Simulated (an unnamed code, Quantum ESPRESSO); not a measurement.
Below: the alpha^2 F against phonon energy of HoHg, space group Pm-3m.

Level of theory: DFT PBEsol, scalar-relativistic, plane waves, PseudoDojo norm-conserving, 4f in core pseudopotentials, in Quantum ESPRESSO 7.5. Run with cutoff 58 Ry, 8×8×8 k-mesh, Gaussian occupations, smearing width 0.02 Ry, 2×2×2 q-mesh, acoustic sum rule “crystal”, DOS mesh 12×12×12. The files freeze the 4f shell of Ho into the core, so its moment is left out.

The alpha^2 F has structure finer than the step of the table below, so its rows give means over 0.5 meV, whole bins alone (the curve runs from 0.019 to 14.9 meV). Peaks (meV: height): 4.48: 0.526, 5.38: 0.377, 7.31: 0.455, 14.12: 0.390.

Gaussian broadening 0.02 Ry. The alpha^2 F by phonon energy; means over each step:

phonon energy (meV), alpha^2 F and a bar:
```
      0.5      0.000 
      1.0      0.000 
      1.5      0.001 
      2.0      0.003 
      2.5      0.007 #
      3.0      0.020 #
      3.5      0.120 #########
      4.0      0.299 ######################
      4.5      0.413 ##############################
      5.0      0.316 #######################
      5.5      0.306 ######################
      6.0      0.208 ###############
      6.5      0.177 #############
      7.0      0.302 ######################
      7.5      0.251 ##################
      8.0      0.023 ##
      8.5      0.016 #
      9.0      0.029 ##
      9.5      0.053 ####
     10.0      0.085 ######
     10.5      0.092 #######
     11.0      0.092 #######
     11.5      0.096 #######
     12.0      0.105 ########
     12.5      0.134 ##########
     13.0      0.199 ##############
     13.5      0.259 ###################
     14.0      0.362 ##########################
     14.5      0.196 ##############
```

**Question.** Read off the main features.

λ = 2∫α²F(ω)/ω dω weights soft modes most: the lower half of the spectrum holds 55 % of the area but 74 % of λ. Twice the integral of α²F/ω over this curve gives λ = 0.61, half of it from below 5.52 meV. Distinct peaks of the alpha^2 F stand at 4.48, 5.38, 7.31 and 14.12 meV; the one at 4.48 meV is strongest.

Wall times in the study that this comes from, which may hold more runs than are used here (PBEsol, HoHg, 2 atoms, k-mesh 8×8×8, cutoff 58 Ry, q-mesh 2×2×2), on shared hosts:

| program | run | hardware | wall time |
| --- | --- | --- | --- |
| Quantum ESPRESSO's ph.x | phonons by linear response | 4 MPI ranks of Arm Neoverse V2 | 11 min |
| Quantum ESPRESSO's matdyn.x | phonon density of states, Eliashberg function | 1 thread of Arm Neoverse V2 | 8.6 s |

Each time is that of one step. Some steps read the files of earlier runs, which need not all be listed here.

[Host names and launcher messages were left out of these logs when they were recorded.]

[Logs are printed without paths, hosts, clocks, repeated set-up lines and the standing remarks that a program may print on its own settings, such as how far it seeks lower states.]

[Hosts, paths, dates, database ids (printed as entryN), source tags and the programs' standing remarks are cut or masked in the printed files.]
